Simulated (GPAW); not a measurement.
# V K ELNES/XANES of VAg3O4 (I-42m) from DFT, part 3 of 3

Aim: the dependence of the V K near-edge features of VAg3O4 (I-42m) on volume.

GPAW 26.7.0; X-ray absorption from dipole matrix elements to empty bands, plane-wave PAW LDA+U.

So far. Step 4 (Spectrum with FCH, V atom 7): The hole costs E(hole) − E(ground) = 5443.77 eV, and the lowest empty level of the hole cell on the spectrum's mesh lies at 3.93 eV, which puts the zero at 5447.70 eV. The tabulated edge of the element is 5465 eV. The functional and the charged cell's background leave an error in such absolute values: in the free atom LDA prices this hole 14.0 eV below PBE (computed apart), and PBE is itself good to a few eV.

## (7) Reference energy of the cell

Level of this step: plane-wave PAW DFT, LDA+U, self-consistent field (GPAW).

The cell changes for the next run, so it gets a reference energy of its own.

The cell differs from the one that the last finished run ended in (a 4.929 → 5.029 Å, b 4.929 → 5.029 Å, c 9.629 → 9.823 Å).

The input, scf.py:

```python
import numpy as np
from ase import Atoms
from ase.parallel import parprint, paropen
from gpaw import GPAW, PW, FermiDirac, Mixer, MixerDif, setup_paths
from gpaw.test import gen
setup_paths.insert(0, '.')
gen('V', name='nch1s', xcname='LDA', corehole=(1, 0, 0), write_xml=True)
from gpaw.mpi import world
world.barrier()

atoms = Atoms('Ag6V2O8',
    cell=[[5.02880519, 0, 0],
     [0, 5.02880519, 0],
     [0, 0, 9.82341418]],
    scaled_positions=[[0, 0.5, 0.25],
     [0.5, 0, 0.75],
     [0.5, 0, 0.25],
     [0, 0.5, 0.75],
     [0, 0, 0.5],
     [0.5, 0.5, 0],
     [0, 0, 0],
     [0.5, 0.5, 0.5],
     [0.3008, 0.3008, 0.6003],
     [0.8008, 0.8008, 0.1003],
     [0.6992, 0.3008, 0.3997],
     [0.1992, 0.8008, 0.8997],
     [0.1992, 0.1992, 0.1003],
     [0.6992, 0.6992, 0.6003],
     [0.3008, 0.6992, 0.3997],
     [0.8008, 0.1992, 0.8997]],
    magmoms=[0.0, 0.0, 0.0, 0.0, 0.0, 0.0, 2.0, -2.0, 0.0, 0.0, 0.0, 0.0, 0.0, 0.0, 0.0, 0.0],
    pbc=True)
atoms.calc = calc = GPAW(legacy_gpaw=True, mode=PW(500, force_complex_dtype=True), xc='LDA', setups={'V': ':d,4', 6: 'nch1s:d,4'},
    kpts={'size': (3, 3, 2), 'gamma': True}, occupations=FermiDirac(0.02),
    charge=0, mixer=MixerDif(0.05, 8, 50), maxiter=150,
    convergence={'density': 0.0001, 'eigenstates': 1e-6}, txt='scf.txt')
energy = atoms.get_potential_energy() + calc.get_reference_energy()
ef = calc.get_fermi_level()
out = dict(energy=energy, fermi=ef, forces=atoms.get_forces().tolist(), magmoms=atoms.get_magnetic_moments().tolist())
parprint(f'all-electron energy {energy:.4f} eV, Fermi level {ef:.4f} eV')
ev = np.array([[calc.get_eigenvalues(k, s) for k in range(len(calc.get_ibz_k_points()))] for s in range(calc.get_number_of_spins())])
out['homo'], out['lumo'], out['counts'] = ev[ev < ef].max(), ev[ev > ef].min(), sorted(set((ev < ef).sum((0, 2)).tolist()))
out['filled'] = (ev[:, 0] < ef).sum(1).tolist()
import json
with paropen('out.json', 'w') as f:
    json.dump(out, f)
```

The run is started by

```sh
OMP_NUM_THREADS=1 mpirun -n 4 gpaw python scf.py
```

Numbers of over 12 decimals in the logs are rounded to 6 here.

The log of the run:

```text
Input parameters:
  convergence: {density: 0.0001,
                eigenstates: 1e-06}
  kpts: {gamma: True,
         size: (3, 3, 2)}
  maxiter: 150
  mixer: {backend: pulay,
          beta: 0.05,
          method: difference,
          nmaxold: 8,
          weight: 50}
  mode: {ecut: 500.0,
         force_complex_dtype: True,
         name: pw}
  occupations: {fixmagmom: False,
                name: fermi-dirac,
[...]
4s(2) :    -0.178072     1.003464
3p(6) :    -1.615533     0.171625
4p(0) :    -0.056085     0.989693
3d(3) :    -0.197746     0.439587
*d    :     0.802254
--------------------------------

Diagonalizing with gridspacing h=0.050

state   all-electron     PAW
-------------------------------
3s:      -2.565793    -2.566150
3p:      -1.615533    -1.616425
3d:      -0.197746    -0.198316
*f:                    0.067119
-------------------------------
all-electron energy -934639.3209 eV, Fermi level 3.5242 eV
[key lines of the parts left out:]
Converged after 16 iterations.
Dipole moment: (-0.000000, -0.000000, -0.000000) |e|*Ang
Free energy:    -93.659210
Fermi level: 3.52418
```

It took 61 s on 4 MPI ranks of Intel Xeon Platinum 8488C (Sapphire Rapids), shared host; peak memory 0.39 GiB.

Reference energy: -934639.321 eV with the cores included.

## (8) Spectrum with FCH, V atom 7

Shorter bonds are expected to push antibonding states and scattering resonances up, and longer ones down; the cell is scaled to test that.

Changed against the first core-hole run: volume scale from 1 to 1.03.

The input, xas.py:

```python
import numpy as np
from ase import Atoms
from ase.parallel import parprint, paropen
from gpaw import GPAW, PW, FermiDirac, Mixer, MixerDif, setup_paths
from gpaw.test import gen
setup_paths.insert(0, '.')
gen('V', name='fch1s', xcname='LDA', corehole=(1, 0, 1), write_xml=True)
from gpaw.mpi import world
world.barrier()

atoms = Atoms('Ag6V2O8',
    cell=[[5.02880519, 0, 0],
     [0, 5.02880519, 0],
     [0, 0, 9.82341418]],
    scaled_positions=[[0, 0.5, 0.25],
     [0.5, 0, 0.75],
     [0.5, 0, 0.25],
     [0, 0.5, 0.75],
     [0, 0, 0.5],
     [0.5, 0.5, 0],
     [0, 0, 0],
     [0.5, 0.5, 0.5],
     [0.3008, 0.3008, 0.6003],
     [0.8008, 0.8008, 0.1003],
     [0.6992, 0.3008, 0.3997],
     [0.1992, 0.8008, 0.8997],
     [0.1992, 0.1992, 0.1003],
     [0.6992, 0.6992, 0.6003],
     [0.3008, 0.6992, 0.3997],
     [0.8008, 0.1992, 0.8997]],
    magmoms=[0.0, 0.0, 0.0, 0.0, 0.0, 0.0, 2.0, -2.0, 0.0, 0.0, 0.0, 0.0, 0.0, 0.0, 0.0, 0.0],
    pbc=True)
atoms.calc = calc = GPAW(legacy_gpaw=True, mode=PW(500, force_complex_dtype=True), xc='LDA', setups={'V': ':d,4', 6: 'fch1s:d,4'},
    kpts={'size': (3, 3, 2), 'gamma': True}, occupations=FermiDirac(0.02),
    charge=0, mixer=MixerDif(0.05, 8, 50), maxiter=150,
    convergence={'density': 0.0001, 'eigenstates': 1e-6}, txt='scf.txt')
energy = atoms.get_potential_energy() + calc.get_reference_energy()
ef = calc.get_fermi_level()
out = dict(energy=energy, fermi=ef, forces=atoms.get_forces().tolist(), magmoms=atoms.get_magnetic_moments().tolist())
parprint(f'all-electron energy {energy:.4f} eV, Fermi level {ef:.4f} eV')
ev = np.array([[calc.get_eigenvalues(k, s) for k in range(len(calc.get_ibz_k_points()))] for s in range(calc.get_number_of_spins())])
out['homo'], out['lumo'], out['counts'] = ev[ev < ef].max(), ev[ev > ef].min(), sorted(set((ev < ef).sum((0, 2)).tolist()))
out['filled'] = (ev[:, 0] < ef).sum(1).tolist()

from ase.units import Ha
from gpaw.xas import dipole_matrix_elements
nb = int(calc.get_number_of_electrons() / 2) + 160
top, nb = nb, nb + 8 + nb // 12
nscf = calc.fixed_density(kpts={'size': (3, 3, 2), 'gamma': True}, nbands=nb,
    convergence={'bands': top, 'eigenstates': 5e-3}, maxiter=60, txt='nscf.txt')
cell = atoms.cell.array
ops = [cell.T @ U.T @ np.linalg.inv(cell.T) for U in nscf.wfs.kd.symmetry.op_scc]
filled = [88, 88]  # bands filled in the ground state, by spin
E = np.arange(-6, 34, 0.1)
fwhm = np.interp(E, [4, 25], [1.01, 3.5])
Y, X, zero, highest = 0, 0, 1e9, 1e9
for spin in range(nscf.get_number_of_spins()):
    wfs = nscf.wfs
    mine = wfs.bd.get_slice()  # this rank's bands
    A = dipole_matrix_elements(wfs.setups[6])
    eps = np.zeros((wfs.kd.nibzkpts, nb))
    d = np.zeros((3, A.shape[1], wfs.kd.nibzkpts, nb), complex)
    for kpt in wfs.kpt_u:
        if kpt.s == spin and 6 in kpt.P_ani:
            eps[kpt.k, mine] = kpt.eps_n * Ha
            d[:, :, kpt.k, mine] = (kpt.weight * wfs.nspins / 2) ** 0.5 * np.inner(A, kpt.P_ani[6])
    world.sum(eps)
    world.sum(d)
    T = np.einsum('amkn,bmkn->abkn', d, d.conj()).real
    T = sum(np.einsum('ai,ijkn,bj->abkn', R, T, R) for R in ops) / len(ops)
    empty = np.ones_like(eps, bool) & (np.arange(nb) >= filled[spin])
    zero, highest = min(zero, eps[empty].min()), min(highest, eps[:, top - 1].min())
    lines = [(eps, T, empty)] if spin == 0 else lines + [(eps, T, empty)]
for eps, T, empty in lines:
    f = np.einsum('aakn->akn', T).reshape(3, -1)
    x = eps.ravel() - zero
    w = np.interp(x, E, fwhm) / 2.35482
    g = np.exp(-0.5 * ((E[:, None] - x) / w) ** 2) / (w * (2 * np.pi) ** 0.5)
    Y = Y + (f * empty.ravel()) @ g.T
    X = X + (f * ~empty.ravel()) @ g.T
out.update(E=E.round(2).tolist(), xas=Y.tolist(), xes=X.tolist(), zero=zero, valid=highest - zero, nk=len(eps), nb=nb)
for i in range(0, len(E), 10):
    parprint(f'{E[i]:7.2f}', *(f'{v:10.3e}' for v in Y[:, i]))
import json
with paropen('out.json', 'w') as f:
    json.dump(out, f)
```

The run is started by

```sh
OMP_NUM_THREADS=1 mpirun -n 4 gpaw python xas.py
```

The log of the run:

```text
Input parameters:
  convergence: {density: 0.0001,
                eigenstates: 1e-06}
  kpts: {gamma: True,
         size: (3, 3, 2)}
  maxiter: 150
  mixer: {backend: pulay,
          beta: 0.05,
          method: difference,
          nmaxold: 8,
          weight: 50}
  mode: {ecut: 500.0,
         force_complex_dtype: True,
         name: pw}
  occupations: {fixmagmom: False,
                name: fermi-dirac,
[...]
3s:      -3.276604    -3.276952
3p:      -2.317330    -2.318136
3d:      -0.719610    -0.720213
*f:                   -0.024991
-------------------------------
all-electron energy -929195.1138 eV, Fermi level 3.5406 eV
  -6.00  9.449e-58  9.449e-58  4.381e-61
  -5.00  8.839e-44  8.839e-44  1.371e-46
  -4.00  3.713e-32  3.713e-32  1.878e-34
  -3.00  7.110e-23  7.110e-23  1.126e-24
[...]
32.00  7.358e-07  7.358e-07  5.453e-07
  33.00  7.236e-07  7.236e-07  5.961e-07
[key lines of the parts left out:]
Converged after 27 iterations.
Dipole moment: (-0.000000, 0.000000, -0.000000) |e|*Ang
Free energy:   -132.795507
Fermi level: 3.54059
```

The job ended after 2.9 min (4 MPI ranks; peak memory 0.58 GiB).

```tsv
E (eV)	first run	this run
-2.0	0.00	0.00
-1.0	0.00	0.00
0.0	0.03	0.03
1.0	0.69	0.80
2.0	3.31	3.13
3.0	1.39	1.11
4.0	0.48	0.45
5.0	0.28	0.24
6.0	0.13	0.12
7.0	0.13	0.12
8.0	0.11	0.11
9.0	0.16	0.18
10.0	0.29	0.32
11.0	0.39	0.41
12.0	0.63	0.76
13.0	1.44	1.68
14.0	2.28	2.42
15.0	2.31	2.25
16.0	1.82	1.71
17.0	1.36	1.25
18.0	1.04	1.00
19.0	1.10	1.18
20.0	1.44	1.55
21.0	1.74	1.82
22.0	1.94	2.04
23.0	2.18	2.32
24.0	2.47	2.61
25.0	2.70	2.77
26.0	2.79	2.75
27.0	2.71	2.61
28.0	2.53	2.39
29.0	2.29	2.12
30.0	2.00	1.82
31.0	1.69	1.55
32.0	1.47	1.43
```

Against the first run the r.m.s. difference is 7 %. The highest intensity below 24 eV goes from 2.1 eV (3.39) to 2.0 eV (3.13).

The photon energy of the zero moves by +0.11 eV.

## (9) Reference energy of the cell

The cell changes for the next run, so it gets a reference energy of its own.

The cell differs from the one that the last finished run ended in (a 5.029 → 5.077 Å, b 5.029 → 5.077 Å, c 9.823 → 9.918 Å).

scf.py: that of step 7 with these lines changed.

```diff
@@ -11,5 +11,5 @@
 atoms = Atoms('Ag6V2O8',
-    cell=[[5.02880519, 0, 0],
-     [0, 5.02880519, 0],
-     [0, 0, 9.82341418]],
+    cell=[[5.07716205, 0, 0],
+     [0, 5.07716205, 0],
+     [0, 0, 9.91787588]],
     scaled_positions=[[0, 0.5, 0.25],
```

The run is started by

```sh
OMP_NUM_THREADS=1 mpirun -n 4 gpaw python scf.py
```

The log of the run:

```text
Input parameters:
  convergence: {density: 0.0001,
                eigenstates: 1e-06}
  kpts: {gamma: True,
         size: (3, 3, 2)}
  maxiter: 150
  mixer: {backend: pulay,
          beta: 0.05,
          method: difference,
          nmaxold: 8,
          weight: 50}
  mode: {ecut: 500.0,
         force_complex_dtype: True,
         name: pw}
  occupations: {fixmagmom: False,
                name: fermi-dirac,
[...]
4s(2) :    -0.178072     1.003464
3p(6) :    -1.615533     0.171625
4p(0) :    -0.056085     0.989693
3d(3) :    -0.197746     0.439587
*d    :     0.802254
--------------------------------

Diagonalizing with gridspacing h=0.050

state   all-electron     PAW
-------------------------------
3s:      -2.565793    -2.566150
3p:      -1.615533    -1.616425
3d:      -0.197746    -0.198316
*f:                    0.067119
-------------------------------
all-electron energy -934638.9401 eV, Fermi level 3.2170 eV
[key lines of the parts left out:]
Converged after 17 iterations.
Dipole moment: (-0.000000, -0.000000, -0.000000) |e|*Ang
Free energy:    -93.278335
Fermi level: 3.21698
```

Elapsed: 63 s, on 4 MPI ranks; peak memory 0.38 GiB.

Reference energy: -934638.940 eV with the cores included.

## (10) Spectrum with FCH, V atom 7

Shorter bonds are expected to push antibonding states and scattering resonances up, and longer ones down; the cell is scaled to test that.

Changed against the first core-hole run: volume scale from 1 to 1.06.

xas.py: that of step 8 with these lines changed.

```diff
@@ -11,5 +11,5 @@
 atoms = Atoms('Ag6V2O8',
-    cell=[[5.02880519, 0, 0],
-     [0, 5.02880519, 0],
-     [0, 0, 9.82341418]],
+    cell=[[5.07716205, 0, 0],
+     [0, 5.07716205, 0],
+     [0, 0, 9.91787588]],
     scaled_positions=[[0, 0.5, 0.25],
@@ -46,3 +46,3 @@
 from gpaw.xas import dipole_matrix_elements
-nb = int(calc.get_number_of_electrons() / 2) + 160
+nb = int(calc.get_number_of_electrons() / 2) + 165
 top, nb = nb, nb + 8 + nb // 12
```

The run is started by

```sh
OMP_NUM_THREADS=1 mpirun -n 4 gpaw python xas.py
```

The log of the run:

```text
Input parameters:
  convergence: {density: 0.0001,
                eigenstates: 1e-06}
  kpts: {gamma: True,
         size: (3, 3, 2)}
  maxiter: 150
  mixer: {backend: pulay,
          beta: 0.05,
          method: difference,
          nmaxold: 8,
          weight: 50}
  mode: {ecut: 500.0,
         force_complex_dtype: True,
         name: pw}
  occupations: {fixmagmom: False,
                name: fermi-dirac,
[...]
3s:      -3.276604    -3.276952
3p:      -2.317330    -2.318136
3d:      -0.719610    -0.720213
*f:                   -0.024991
-------------------------------
all-electron energy -929194.3230 eV, Fermi level 3.2324 eV
  -6.00  1.643e-57  1.643e-57  9.689e-61
  -5.00  1.423e-43  1.423e-43  2.741e-46
  -4.00  5.558e-32  5.558e-32  3.391e-34
  -3.00  9.998e-23  9.998e-23  1.832e-24
[...]
32.00  7.346e-07  7.346e-07  5.783e-07
  33.00  7.402e-07  7.402e-07  6.657e-07
[key lines of the parts left out:]
Converged after 30 iterations.
Dipole moment: (-0.000000, -0.000000, 0.000000) |e|*Ang
Free energy:   -132.004551
Fermi level: 3.23244
```

Wall time 3.1 min (4 MPI ranks); peak memory 0.58 GiB; 12 min of CPU time.

```tsv
E (eV)	first run	this run
-2.0	0.00	0.00
-1.0	0.00	0.00
0.0	0.03	0.04
1.0	0.69	0.94
2.0	3.31	2.88
3.0	1.39	0.87
4.0	0.48	0.42
5.0	0.28	0.20
6.0	0.13	0.13
7.0	0.13	0.12
8.0	0.11	0.12
9.0	0.16	0.20
10.0	0.29	0.34
11.0	0.39	0.45
12.0	0.63	0.92
13.0	1.44	1.94
14.0	2.28	2.51
15.0	2.31	2.14
16.0	1.82	1.59
17.0	1.36	1.13
18.0	1.04	1.00
19.0	1.10	1.28
20.0	1.44	1.64
21.0	1.74	1.90
22.0	1.94	2.15
23.0	2.18	2.46
24.0	2.47	2.71
25.0	2.70	2.77
26.0	2.79	2.66
27.0	2.71	2.46
28.0	2.53	2.23
29.0	2.29	1.95
30.0	2.00	1.66
31.0	1.69	1.46
32.0	1.47	1.43
```

The scaled spectrum changes by 15 % r.m.s. The highest intensity below 24 eV goes from 2.1 eV (3.39) to 1.9 eV (2.93).

The photon energy of the zero moves by +0.22 eV.

## (11) The volumes side by side

```tsv
volume	nearest distance (Å)	shift of the zero (eV)	maximum 1 (eV above own zero)	maximum 2 (eV above own zero)	maximum 3 (eV above own zero)
0.97	1.691	-0.12	2.2	14.8	26.7
1	1.709	+0.00	2.1	14.5	26.0
1.03	1.726	+0.11	2.0	14.3	25.4
1.06	1.742	+0.22	1.9	14.0	24.8
```

The curves, each shifted by its zero's change so that they share one photon-energy axis, counted from the zero at V × 1:

```tsv
E (eV)	V × 0.97	V × 1	V × 1.03	V × 1.06
-2.0	0.00	0.00	0.00	0.00
-1.0	0.00	0.00	0.00	0.00
0.0	0.04	0.03	0.02	0.01
1.0	0.78	0.69	0.63	0.56
2.0	3.57	3.31	3.06	2.86
3.0	1.45	1.39	1.32	1.24
4.0	0.50	0.48	0.45	0.43
5.0	0.29	0.28	0.27	0.26
6.0	0.13	0.13	0.12	0.12
7.0	0.12	0.13	0.13	0.13
8.0	0.11	0.11	0.11	0.11
9.0	0.15	0.16	0.16	0.17
10.0	0.28	0.29	0.30	0.32
11.0	0.37	0.39	0.40	0.42
12.0	0.58	0.63	0.70	0.76
13.0	1.30	1.44	1.57	1.71
14.0	2.15	2.28	2.39	2.47
15.0	2.30	2.31	2.30	2.26
16.0	1.86	1.82	1.77	1.70
17.0	1.41	1.36	1.29	1.22
18.0	1.07	1.04	1.01	0.99
19.0	1.07	1.10	1.15	1.20
20.0	1.37	1.44	1.51	1.57
21.0	1.68	1.74	1.80	1.85
22.0	1.88	1.94	2.01	2.09
23.0	2.07	2.18	2.29	2.39
24.0	2.34	2.47	2.58	2.67
25.0	2.61	2.70	2.76	2.78
26.0	2.76	2.79	2.76	2.70
27.0	2.77	2.71	2.63	2.51
28.0	2.64	2.53	2.41	2.28
29.0	2.41	2.29	2.15	2.01
30.0	2.14	2.00	1.85	1.72
31.0	1.82	1.69	1.57	1.49
32.0	1.55	1.47	1.43	1.42
```

## (12) What came out

| Item | Value |
| --- | --- |
| absorber and edge | V K, atom 7 of the ground-state input (counted from 1) |
| surroundings | 4 O at 1.71 Å (tetrahedral, site symmetry -42m) |
| highest intensity below 24 eV | 2.1 eV above the zero, height 3.39 |
| photon energy of the zero (spin-polarised hole, raw) | 5447.7 eV (LDA puts this hole about 14 eV below PBE, itself good to a few eV) |

What this shows: From V × 0.97 to V × 1.06 the nearest distance grows by 0.051 Å and the zero moves by +0.34 eV. Above their own zero, the maxima move from 2.2 to 1.9 eV, from 14.8 to 14.0 eV and from 26.7 to 24.8 eV. The one highest in energy moves most, in the direction that the rule ΔE·R² ≈ constant for scattering resonances gives. The V K edge of atom 7, with 4 O at 1.71 Å (tetrahedral, site symmetry -42m), has its highest intensity of the first 24 eV at 2.1 eV above the zero, near 5450 eV in photon energy (LDA puts this hole about 14 eV below PBE, itself good to a few eV), 3.4 times the mean level of the first 20 eV (Gaussian full width 1.01 eV up to 4 eV, rising linearly to 3.5 eV at 25 eV). At the V K edge of atom 7 polarisation matters most near 13.7 eV, where the curves differ by 0.7 on this scale. The hole lies in one spin channel, while the script sums the empty states of both and takes the lower zero; where the two channels are split, this blurs and shifts the curve. Quadrupole 1s→3d transitions, which feed the pre-edge, are not in the dipole spectrum. The starting moments shrank to 0.00 μB or less, so this is hardly a magnetic state. The holes are only 5.0 Å apart, so the shape is probably not converged with cell size; no larger cell was run here. The mesh is coarse (0.42 Å⁻¹ between points), so small maxima may be mesh ripples. Lifetime broadening is put in by hand, and intensities beyond about 20 eV depend on it and on the partial waves. The structure is a published determination, not relaxed.

[Banner, clock and machine lines of the logs are left out without a mark of their own.]

[Logs are printed without paths, hosts, clocks, repeated set-up lines and the standing remarks that a program may print on its own settings, such as how far it seeks lower states.]

[Hosts, paths, dates, database ids (printed as entryN), source tags and the programs' standing remarks are cut or masked in the printed files.]

[Lists of maxima count a maximum above −3 eV only where it reaches 4 % of the highest in the window and stands out from its surroundings by 2 % of it (1.5 % where it reaches 55 %); shoulders and weaker maxima are passed over, and of the rest the first, up to two pre-edge ones and the few strongest are named.]
